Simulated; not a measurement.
# BaBr2 (Pnma): V_Br (site 1), q = 0

Aim: the structure, spin and electronic states of V_Br (site 1) in BaBr2 (Pnma) with charge 0. The model is a cell of 48 host atoms with 1 Br taken out.

Program: an electronic-structure code. Level of theory: plane-wave PAW DFT, PBEsol; relaxation and single points of a defect supercell. Results are calculated unless marked as measured.

## Step 1: Starting point

The cell holds 47 atoms: 16 Ba and 31 Br. Cell: a = 16.301 Å, b = 12.755 Å, c = 9.828 Å, α = 90.0°, β = 90.0°, γ = 50.3°. It derives from BaBr2 (space group Pnma). Nearest the centre at fractional (0.451, 0.625, 0.331): Ba28 at 3.34 Å, Ba7 at 3.36 Å, Ba8 at 3.36 Å, Ba26 at 3.71 Å, Ba4 at 3.71 Å, Br21 at 3.76 Å, Br44 at 3.76 Å, Br16 at 3.81 Å.

Coordinates:

```xyz
47
Lattice="16.3012 0.0000 0.0000 8.1506 9.8114 0.0000 0.0000 0.0000 9.8277" Properties=species:S:1:pos:R:3 pbc="T T T"
Ba    2.0172    1.2264    8.6716
Ba   10.1678    6.1321    8.6716
Ba    6.1334    3.6793    1.1561
Ba   14.2840    8.5850    1.1561
Ba    6.0925    6.1321    6.0700
Ba    6.0925    1.2264    6.0700
Ba   10.2087    8.5850    3.7578
Ba   10.2087    3.6793    3.7578
Br    8.3780    6.1321    1.6628
Br    8.3780    1.2264    1.6628
Br    7.9232    8.5850    8.1649
Br    7.9232    3.6793    8.1649
Br    4.3027    1.2264    3.2510
Br    3.8479    3.6793    6.5767
Br   11.9985    8.5850    6.5767
Br   11.0605    8.5850    0.6900
Br   11.0605    3.6793    0.6900
Br    5.2407    6.1321    9.1377
Br    5.2407    1.2264    9.1377
Br    6.9852    3.6793    4.2238
Br   15.1358    8.5850    4.2238
Br    1.1654    1.2264    5.6039
Br    9.3160    6.1321    5.6039
Ba   10.1678    1.2264    8.6716
Ba   18.3184    6.1321    8.6716
Ba   14.2840    3.6793    1.1561
Ba   22.4346    8.5850    1.1561
Ba   14.2431    6.1321    6.0700
Ba   14.2431    1.2264    6.0700
Ba   18.3593    8.5850    3.7578
Ba   18.3593    3.6793    3.7578
Br   16.5286    6.1321    1.6628
Br   16.5286    1.2264    1.6628
Br   16.0738    8.5850    8.1649
Br   16.0738    3.6793    8.1649
Br   12.4533    1.2264    3.2510
Br   20.6039    6.1321    3.2510
Br   11.9985    3.6793    6.5767
Br   20.1491    8.5850    6.5767
Br   19.2111    8.5850    0.6900
Br   19.2111    3.6793    0.6900
Br   13.3913    6.1321    9.1377
Br   13.3913    1.2264    9.1377
Br   15.1358    3.6793    4.2238
Br   23.2864    8.5850    4.2238
Br    9.3160    1.2264    5.6039
Br   17.4666    6.1321    5.6039
```

Screening for the image-charge correction: ε∞ = (3.83, 3.85, 3.88), ε0 = (11.31, 10.18, 11.19), computed on the host (DFPT, PBEsol).

The cell's shortest repeat is 9.8 Å.

The run is spin-polarised, with the moment locked to 1 μB.

## Step 2: Relaxing the atoms, PBEsol

Each atom starts 0.03 Å or so off its site in a random direction: a symmetric start keeps its symmetry, and would miss off-centre moves and Jahn–Teller distortions. Forces are taken at the zone centre alone. The electron count is odd, so at least one spin is unpaired; this run locks the moment at 1 μB.

q0_M1.relax/input.yaml reads:

```yaml
crystal:
  lattice:
    - [8.15060853, 0.0, 0.0]
    - [8.15060853, 9.81140198, 0.0]
    - [0.0, 0.0, 9.82773325]
  atoms:
    - { symbol: Ba, position: [0.12249383, 0.125, 0.88236492] }
    - { symbol: Ba, position: [0.62249383, 0.625, 0.88236492] }
    - { symbol: Ba, position: [0.37750617, 0.375, 0.11763508] }
    - { symbol: Ba, position: [0.87750617, 0.875, 0.11763508] }
    - { symbol: Ba, position: [0.12249383, 0.625, 0.61763508] }
    - { symbol: Ba, position: [0.62249383, 0.125, 0.61763508] }
    - { symbol: Ba, position: [0.37750617, 0.875, 0.38236492] }
    - { symbol: Ba, position: [0.87750617, 0.375, 0.38236492] }
    - { symbol: Br, position: [0.40290231, 0.625, 0.16919966] }
    - { symbol: Br, position: [0.90290231, 0.125, 0.16919966] }
    - { symbol: Br, position: [0.09709769, 0.875, 0.83080034] }
    - { symbol: Br, position: [0.59709769, 0.375, 0.83080034] }
    - { symbol: Br, position: [0.40290231, 0.125, 0.33080034] }
    - { symbol: Br, position: [0.90290231, 0.625, 0.33080034] }
    - { symbol: Br, position: [0.09709769, 0.375, 0.66919966] }
    - { symbol: Br, position: [0.59709769, 0.875, 0.66919966] }
    - { symbol: Br, position: [0.48201341, 0.875, 0.0702132] }
    - { symbol: Br, position: [0.98201341, 0.375, 0.0702132] }
    - { symbol: Br, position: [0.01798659, 0.625, 0.9297868] }
    - { symbol: Br, position: [0.51798659, 0.125, 0.9297868] }
    - { symbol: Br, position: [0.48201341, 0.375, 0.4297868] }
    - { symbol: Br, position: [0.98201341, 0.875, 0.4297868] }
    - { symbol: Br, position: [0.01798659, 0.125, 0.5702132] }
    - { symbol: Br, position: [0.51798659, 0.625, 0.5702132] }
  supercell: [2, 1, 1]
  defects: [{ vacancy: 13 }]
basis:
  ecutwfc: 420
  xc_grid: 2
hamiltonian:
  xc: pbesol
kpoints:
  mp_grid: { grid: [1, 1, 1] }
magnetization:
  spin_polarized: true
  initial_magnetization: 1
  spin_locking: { lock_magnetization: hard }
scf:
  occupations: { method: fixed }
  max_iter: 100
output:
  forces: true
  charged_corrections:
    epsilon: [3.83, 3.85, 3.88]
    static_epsilon: [11.31, 10.18, 11.19]
relax:
  f_tol: 0.01
  max_steps: 80
  random_displacement: { amplitude: 0.03, seed: 4627 }
checkpoint:
  write: "../q0_M1.relax.run"
  compress: false
  write_wavefunctions: true
  write_every: 100000
```

Run with:

```sh
dft run input.yaml --threads 4 --pin off --max-ram 6594MiB --backend cpu --events-out ev --progress --plain --runs-dir out
```

Numbers of over 12 decimals in the logs are rounded to 6 here.

The log of the run:

```text
[... repeated set-up lines and file paths are left out, and long positions are rounded to six places ...]
Engine: dft, aarch64-unknown-linux-gnu
Pseudopotentials: kind: paw
Pseudopotential: Ba, paw, valence charge 10, recommended cutoff 420 eV (normal), Ba.paw
Pseudopotential: Br, paw, valence charge 7, recommended cutoff 420 eV (normal), Br.paw
Functional definition: PBEsol
  exchange = pbesol_x
  correlation = pbesol_c
Crystal: 47 atoms, lattice volume = 1571.826 Å³
Basis set: ecut = 420 eV, 30695 PW (Γ), exchange–correlation on 240×180×144 points (8 copies of the dense FFT grid, shifted against one another)
Bands: 236, of which v1, the nominal top of the filled ones, is band 189 counted from 1 (188 counted from 0)
Symmetry: 1 space group operations
k-points: 1
Non-local potential: Ba, projectors of the file, l = 0: 3, l = 1: 2, l = 2: 2, l = 3: 2
Non-local potential: Br, projectors of the file, l = 0: 2, l = 1: 2, l = 2: 2
PAW form: soft (Blöchl's): semilocal exchange-correlation on the pseudo side does not see the compensation charge
PAW frozen core: Ba, regenerated for the run's functional, and the local potential with it (the file was generated under x = pbe(κ = 0.804, μ = 0.219515), c = pbe(β = 0.066725))
PAW frozen core: Br, regenerated for the run's functional, and the local potential with it (the file was generated under x = pbe(κ = 0.804, μ = 0.219515), c = pbe(β = 0.066725))
PAW one-centre angular grid: Ba, 194 points (default); XC on 64 Gauss nodes
PAW one-centre angular grid: Br, 110 points (default); XC on 64 Gauss nodes
Initial density: superposition of atomic densities (chi_scale 0.1, normalization cell, long waves kept (reshape's long-wave potential 0.18 eV rms))
Starting moments: Σ|m| = 1 μB on 47 of 47 sites
Initial wavefunctions: pseudopotential atomic-orbital guess
Functional: x = pbesol(κ = 0.804, μ = 0.123457), c = pbesol(β = 0.046)
SCF iter   1: F=—  HF=-178755.287298 eV  |F-HF|=—  |Δ(HF+E_count)|=         —  Δρ=1.73e-2 (↑1.73e-2 ↓1.70e-2)  dr2=5.06e1  dr2_m=1.95e-2  M=1.000 μB ∫|m|=1.015 μB  β_m=0.30  ethr=3.10e-3  ⟨swp⟩=17.0  Hψ=2782  notcnv=0  defer=84
preconditioner: auto → Resta (q_TF=auto, 2.151 Å⁻¹)  ε∞=3.4  [insulator: Δε(μ)=0.770 eV  Ē_g=11.314 eV  n_scr=268 (ndim 8)  ℏωp=17.4 eV  f_vac=0.000  ε∞_Penn≈3.4]
spin=Collinear: Resta preconditioning applied to the charge; magnetization (m = ρ↑ − ρ↓) channel mixes plain (no charge-response kernel on spin).
SCF iter   2: F=—  HF=-178743.650534 eV  |F-HF|=—  |Δ(HF+E_count)|=    1.16e1  Δρ=1.04e-2 (↑1.04e-2 ↓1.02e-2)  dr2=1.94e1  dr2_m=1.12e-2  M=1.000 μB ∫|m|=1.050 μB  β_m=0.53  ethr=3.10e-3  ⟨swp⟩=5.0  Hψ=743  notcnv=0  defer=89
SCF iter   3: F=—  HF=-178736.372684 eV  |F-HF|=—  |Δ(HF+E_count)|=    7.28e0  Δρ=2.63e-3 (↑2.60e-3 ↓2.63e-3)  dr2=8.70e-1  dr2_m=9.38e-4  M=1.000 μB ∫|m|=1.106 μB  β_m=0.76  ethr=3.10e-3  ⟨swp⟩=5.0  Hψ=824  notcnv=0  defer=90
SCF iter   4: F=—  HF=-178736.177602 eV  |F-HF|=—  |Δ(HF+E_count)|=   1.95e-1  Δρ=7.41e-4 (↑5.73e-4 ↓7.41e-4)  dr2=4.82e-2  dr2_m=3.49e-4  M=1.000 μB ∫|m|=1.056 μB  β_m=0.79  ethr=2.31e-4  ⟨swp⟩=6.0  Hψ=830  notcnv=0  defer=91
SCF iter   5: F=—  HF=-178736.185079 eV  |F-HF|=—  |Δ(HF+E_count)|=   7.48e-3  Δρ=2.41e-4 (↑1.71e-4 ↓2.41e-4)  dr2=4.01e-3  dr2_m=8.72e-5  M=1.000 μB ∫|m|=1.040 μB  β_m=0.89  ethr=1.28e-5  ⟨swp⟩=6.5  Hψ=656  notcnv=0  defer=91
SCF iter   6: F=—  HF=-178736.188275 eV  |F-HF|=—  |Δ(HF+E_count)|=   3.20e-3  Δρ=5.66e-5 (↑5.66e-5 ↓5.07e-5)  dr2=3.01e-4  dr2_m=2.46e-6  M=1.000 μB ∫|m|=1.040 μB  β_m=0.94  ethr=1.06e-6  ⟨swp⟩=4.0  Hψ=708  notcnv=0  defer=91
SCF iter   7: F=—  HF=-178736.188849 eV  |F-HF|=—  |Δ(HF+E_count)|=   5.73e-4  Δρ=1.18e-5 (↑9.83e-6 ↓1.18e-5)  dr2=1.11e-5  dr2_m=1.04e-7  M=1.000 μB ∫|m|=1.042 μB  β_m=0.97  ethr=7.98e-8  ⟨swp⟩=3.5  Hψ=803  notcnv=0  defer=91
SCF iter   8: F=-178736.188859 eV  HF=-178736.188859 eV  |F-HF|=1.13e-7  |Δ(HF+E_count)|=   1.09e-5  Δρ=2.90e-6 (↑2.71e-6 ↓2.90e-6)  dr2=6.79e-7  dr2_m=7.22e-9  M=1.000 μB ∫|m|=1.042 μB  ethr=6.63e-10  ⟨swp⟩=5.5  Hψ=1491  notcnv=0
SCF 1 converged in 8 iterations: F = -178736.188859 eV  dr2 = 6.79e-7
  greatest PAW one-centre occupation: 0.955 electrons in one spin orbital (limit 2), on the Ba atom at site 27 (counted from 0), in its partial waves of l = 0
relax step   1: F+E_penalty+E_count = -178736.18885928 eV  Δ(F+E_penalty+E_count) = +0.000e0 eV  max|allowed force component| = 1.933e-1 eV/Å  Δτ_max = 0.0000 Å  (8 SCF iters, dr2 threshold 2.50e-6 eV, accepted)
[... the SCF cycles and remarks between the steps are left out from here to the last step ...]
relax step   2: F+E_penalty+E_count = -178736.28643546 eV  Δ(F+E_penalty+E_count) = -9.758e-2 eV  max|allowed force component| = 1.248e-1 eV/Å  Δτ_max = 0.0821 Å  (6 SCF iters, dr2 threshold 2.34e-6 eV, accepted)
relax step   3: F+E_penalty+E_count = -178736.30844249 eV  Δ(F+E_penalty+E_count) = -2.201e-2 eV  max|allowed force component| = 1.682e-2 eV/Å  Δτ_max = 0.0576 Å  (6 SCF iters, dr2 threshold 9.74e-7 eV, accepted)
SCF iter   1: F=—  HF=-178736.310189 eV  |F-HF|=—  |Δ(HF+E_count)|=         —  Δρ=1.68e-4 (↑1.67e-4 ↓1.68e-4)  dr2=3.97e-3  dr2_m=6.63e-6  M=1.000 μB ∫|m|=1.045 μB  β_m=0.30  ethr=1.21e-5  ⟨swp⟩=6.0  Hψ=850  notcnv=0  defer=91
SCF iter   2: F=—  HF=-178736.309501 eV  |F-HF|=—  |Δ(HF+E_count)|=   6.88e-4  Δρ=1.14e-4 (↑1.13e-4 ↓1.14e-4)  dr2=1.72e-3  dr2_m=3.10e-6  M=1.000 μB ∫|m|=1.045 μB  β_m=0.58  ethr=1.05e-6  ⟨swp⟩=2.5  Hψ=720  notcnv=0  defer=91
SCF iter   3: F=—  HF=-178736.309007 eV  |F-HF|=—  |Δ(HF+E_count)|=   4.94e-4  Δρ=2.02e-5 (↑2.01e-5 ↓2.02e-5)  dr2=2.63e-5  dr2_m=4.65e-8  M=1.000 μB ∫|m|=1.045 μB  β_m=0.69  ethr=4.56e-7  ⟨swp⟩=2.0  Hψ=672  notcnv=0  defer=91
SCF iter   4: F=—  HF=-178736.309521 eV  |F-HF|=—  |Δ(HF+E_count)|=   5.14e-4  Δρ=5.28e-6 (↑4.96e-6 ↓5.28e-6)  dr2=2.47e-6  dr2_m=8.69e-9  M=1.000 μB ∫|m|=1.045 μB  β_m=0.77  ethr=6.97e-9  ⟨swp⟩=2.5  Hψ=668  notcnv=0  defer=87
SCF iter   5: F=—  HF=-178736.309522 eV  |F-HF|=—  |Δ(HF+E_count)|=   4.99e-7  Δρ=1.32e-6 (↑1.27e-6 ↓1.32e-6)  dr2=1.31e-7  dr2_m=1.54e-9  M=1.000 μB ∫|m|=1.045 μB  β_m=0.88  ethr=6.55e-10  ⟨swp⟩=2.5  Hψ=680  notcnv=0  defer=87
SCF iter   6: F=-178736.309522 eV  HF=-178736.309522 eV  |F-HF|=1.54e-9  |Δ(HF+E_count)|=   8.57e-8  Δρ=3.06e-7 (↑3.06e-7 ↓2.91e-7)  dr2=1.09e-8  dr2_m=3.25e-11  M=1.000 μB ∫|m|=1.045 μB  ethr=2.65e-11  ⟨swp⟩=4.5  Hψ=1493  notcnv=0
SCF 4 converged in 6 iterations: F = -178736.309522 eV  dr2 = 1.09e-8
relax step   4: F+E_penalty+E_count = -178736.30952175 eV  Δ(F+E_penalty+E_count) = -1.079e-3 eV  max|allowed force component| = 5.075e-3 eV/Å  Δτ_max = 0.0136 Å  (6 SCF iters, accepted)
NSCF: frozen V_eff on 1 k-points
the band table was solved once a step of the walk had ended and its energy, with any forces and stress, was formed, with the checks that follow a solve (2504 applications of the Hamiltonian). They found nothing against the state; [...]
SCF converged after 6 iterations
Stability checked in part: among states of this total moment the steps that led to this state did not find it unstable. No probe was made; neither looks for a lower state of another moment (fixed_total_moment; see scf.lower_state_search)
Magnetization: 1.0000 μB (189.0000 up, 188.0000 down)
Absolute magnetization: 1.0484 μB (∫|ρ↑−ρ↓|, with the PAW one-centre terms)
Spin contamination: 0.0010 ħ² per cell (⟨S²⟩ above its minimum at these occupations)
Per-site moments (μB) at R_I (Å): [(0.002693, 1.318671), (0.00066852, 1.321384), (0.000792811, 1.312992), [... 44 left out ...]
Free energy (F): -178736.309522 eV
Harris-Foulkes:  -178736.309522 eV  (|F-HF|=1.54e-9)
Internal energy: -178736.309522 eV  (E = F + TS)
E sigma→0 (E₀):  -178736.309522 eV
Fermi energy:    7.728937 (↑ 7.728937, ↓ 4.198207) eV
--- Per-component energies (eV) ---
  E_band       = -1286.836761
  E_kinetic    = 6857.945022
  E_local      = -11074.393924  (includes V_loc(G=0)·N_el)
  E_nonlocal   = 3120.108932
  E_hartree    = 3091.718331
  E_xc         = -10804.131951
  E_vxc        = -5422.996762  (∫ρ·V_xc dr)
  E_paw        = -150533.413399  (= ΣΔE_a)
  E_vpaw       = -950.937443  (= ΣTr[D̂ρ^β])
  E_aug_tail   = -0.000033  (compensation charges beyond the density's cutoff)
  E_ewald      = -19399.425810
  E_core_change = 5.283310  (= ΣΔE_core)
  E_smearing   = -0.000000  (= −TS)
  E_closure    = 0.000000  (closes the sum)
  Σ components = -178736.309522   (vs F -178736.309522, Δ=0.00e0)
--- Forces (eV/Å), atoms counted from 1 ---
  atom   1  Ba    -0.00053930    -0.00118564    -0.00061609
  atom   2  Ba    -0.00146308    -0.00075304    -0.00025788
  [... 1 atom left out ...]
  atom   4  Ba     0.00017504     0.00191269    -0.00054084
  [... 2 atoms left out ...]
  atom   7  Ba     0.00155655    -0.00507455    -0.00046356
  atom   8  Ba     0.00066788     0.00438252     0.00011624
  [... 7 atoms left out ...]
  atom  16  Br     0.00177286     0.00116188    -0.00011885
  atom  17  Br     0.00188199    -0.00054553     0.00145941
  [... 3 atoms left out ...]
  atom  21  Br    -0.00139380     0.00036988    -0.00133888
  [... 1 atom left out ...]
  atom  23  Br    -0.00021988     0.00059455     0.00281352
  [... 2 atoms left out ...]
  atom  26  Ba    -0.00088810    -0.00184123    -0.00155268
  [... 1 atom left out ...]
  atom  28  Ba    -0.00126616     0.00022030    -0.00174414
  [... 15 atoms left out ...]
  atom  44  Br    -0.00096701    -0.00076011    -0.00167559
  [... 3 atoms left out ...]
  max |Σ_I F_I| component: 3.74e-5 eV/Å
--- Band table (eV) ---
  k-point 0 ↑: bands = ["-21.4374", "-21.4325", "-21.4295", "-21.4266", [... 228 left out ...] "10.4982", "10.5430", "10.5716", "10.6019"]
  k-point 0 ↓: bands = ["-21.4315", "-21.4275", "-21.4234", "-21.4224", [... 228 left out ...] "10.5316", "10.5782", "10.5905", "10.6115"]
--- Relaxed structure (4 steps of the walk, 4 accepted, 0 SCFs on fresh bases) ---
  F+E_penalty+E_count = -178736.30952175 eV   max|allowed force component| = 5.075e-3 eV/Å
  atoms:
    - { symbol: Ba, position: [0.063677, 0.122108, 0.886608] }
    - { symbol: Ba, position: [0.312850, 0.624750, 0.887352] }
    [... 1 atom left out ...]
    - { symbol: Ba, position: [0.439829, 0.877792, 0.110570] }
    [... 2 atoms left out ...]
    - { symbol: Ba, position: [0.185216, 0.878097, 0.386397] }
    - { symbol: Ba, position: [0.438698, 0.371225, 0.386375] }
    [... 7 atoms left out ...]
    - { symbol: Br, position: [0.245921, 0.872205, 0.078284] }
    - { symbol: Br, position: [0.493402, 0.377176, 0.078210] }
    [... 3 atoms left out ...]
    - { symbol: Br, position: [0.489063, 0.870392, 0.424416] }
    [... 1 atom left out ...]
    - { symbol: Br, position: [0.260865, 0.624626, 0.573042] }
    [... 2 atoms left out ...]
    - { symbol: Ba, position: [0.692935, 0.371482, 0.110661] }
    [... 1 atom left out ...]
    - { symbol: Ba, position: [0.559207, 0.624614, 0.617400] }
    [... 15 atoms left out ...]
    - { symbol: Br, position: [0.734830, 0.378859, 0.424474] }
    [... 3 atoms left out ...]
```

The job ended after 82 s (4 threads of Arm Neoverse V1, shared host; peak memory 2.5 GiB).

Step by step:

```tsv
step	energy less that of the first step (eV)	largest force component (eV/Å)
1	0.0000	0.1933
2	-0.0976	0.1248
3	-0.1196	0.0168
4	-0.1207	0.0051
```

The atoms that moved most (Å, from the sites as typed, ahead of the random displacement, the mean shift of all atoms taken out):

```tsv
atom	dx	dy	dz	length
Br16	0.062	-0.024	0.076	0.101
Br17	0.061	0.025	0.075	0.100
Br21	-0.065	-0.042	-0.056	0.096
Br44	-0.065	0.041	-0.056	0.095
Ba4	0.045	0.031	-0.073	0.091
Ba26	0.044	-0.031	-0.072	0.090
Br12	0.056	0.018	0.044	0.073
Br11	0.055	-0.016	0.044	0.072
```

The largest force component ends at 0.0051 eV/Å, within the tolerance of 0.01 eV/Å. The energy fell by 0.12 eV, counted from the randomly displaced start.

The atoms nearest to the centre after the run:

```tsv
atom	distance (Å)
Ba28	3.318
Ba7	3.413
Ba8	3.418
Br21	3.670
Br44	3.675
Br16	3.718
Br17	3.723
Ba4	3.786
Ba26	3.790
```

(Part 1 of 2 ends here.)

[Logs are printed without paths, hosts, clocks, repeated set-up lines and the standing remarks that a program may print on its own settings, such as how far it seeks lower states.]

[Hosts, paths, dates, database ids (printed as entryN), source tags and the programs' standing remarks are cut or masked in the printed files.]

[A defect's name tells the site on which it was built; relaxed atoms can leave that site.]

[For some hosts the program warned that the k-mesh of the response run may be too coarse for force constants and the static dielectric constant; such warnings are not shown here.]
